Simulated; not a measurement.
## LaNiO3: parallel and opposed starts

It takes space group R-3c (No. 167, trigonal). The conventional cell has a = 5.454 Å, b = 5.454 Å, c = 13.106 Å, α = 90.00°, β = 90.00°, γ = 120.00°. La has 12 O at 2.47 to 2.98 Å nearest. Ni has 6 O at 1.93 Å nearest. Nearest to O lie 2 Ni at 1.93 Å and 4 La at 2.47 to 2.98 Å. Farther neighbours and most contacts between anions are not listed.

```xyz
10
Lattice="2.7268 1.5743 4.3687 -2.7268 1.5743 4.3687 0.0000 -3.1486 4.3687" Properties=species:S:1:pos:R:3 pbc="T T T"
La    0.0000    0.0000    3.2765
La    0.0000    0.0000    9.8296
Ni    0.0000    0.0000    0.0000
Ni    0.0000    0.0000    6.5531
O     0.2547    1.5743    7.6453
O    -1.4907   -0.5666    7.6453
O     1.2361   -1.0077    7.6453
O    -0.2547   -1.5743    5.4609
O     1.4907    0.5666    5.4609
O    -1.2361    1.0077    5.4609
```

* method: PBE with U = 6 eV on Ni d; plane-wave spin-polarised DFT, collinear, PAW, self-consistent single point; PAW set soft_1 (and 2 further levels or steps)
* program: unnamed code
* settings of one run: cutoff 420 eV, 6×6×6 k-mesh, Fermi-Dirac occupations, smearing width 0.05 eV, start orbitals atoms, PAW set soft 1
* cost: 3 runs, 24 min in all on 4 threads of Arm Neoverse V1, shared host (the runs of this entry)
* notes: The run is spin-polarised, with a total moment of 2.00 μB a cell. The program’s warnings: filled band counts differ across k points and stability check not made. Functional: PBE with U = 6 eV on Ni d. The cell is a database entry; whether it is the phase that this substance takes at low temperature was not checked, so the results belong to this structure alone. This state has no gap, for one spin at least. Whether the real crystal is a metal was not checked: correlation or a distortion that this level or cell lacks can open a gap in such compounds, and a U can create order in a metal.
* lowest state found: ferromagnetic (initial ferro ++)
* largest site moment in that state: 1.25 μB
* net moment a cell in that state: 2 μB
* next state: antiferromagnetic, 443 meV a magnetic atom higher

Of the runs that finished, the ferromagnetic state from the start «ferro ++» lies lowest, with moments up to 1.25 μB, 443 meV a magnetic atom below the next, an antiferromagnetic state. The moment on Ni3 and its copies runs from 1.07 to 1.25 μB over the orders, a modest change.

[Logs and program files are shortened in this print: banners, set-up blocks, solver, clock and traceback lines can be left out without a mark of their own.]

[Logs are printed without paths, hosts, clocks, repeated set-up lines and the standing remarks that a program may print on its own settings, such as how far it seeks lower states.]

[Hosts, paths, dates, database ids (printed as entryN), source tags and the programs' standing remarks are cut or masked in the printed files.]

[Where a cell is said to come from a database of computed structures, the database is the Materials Project.]
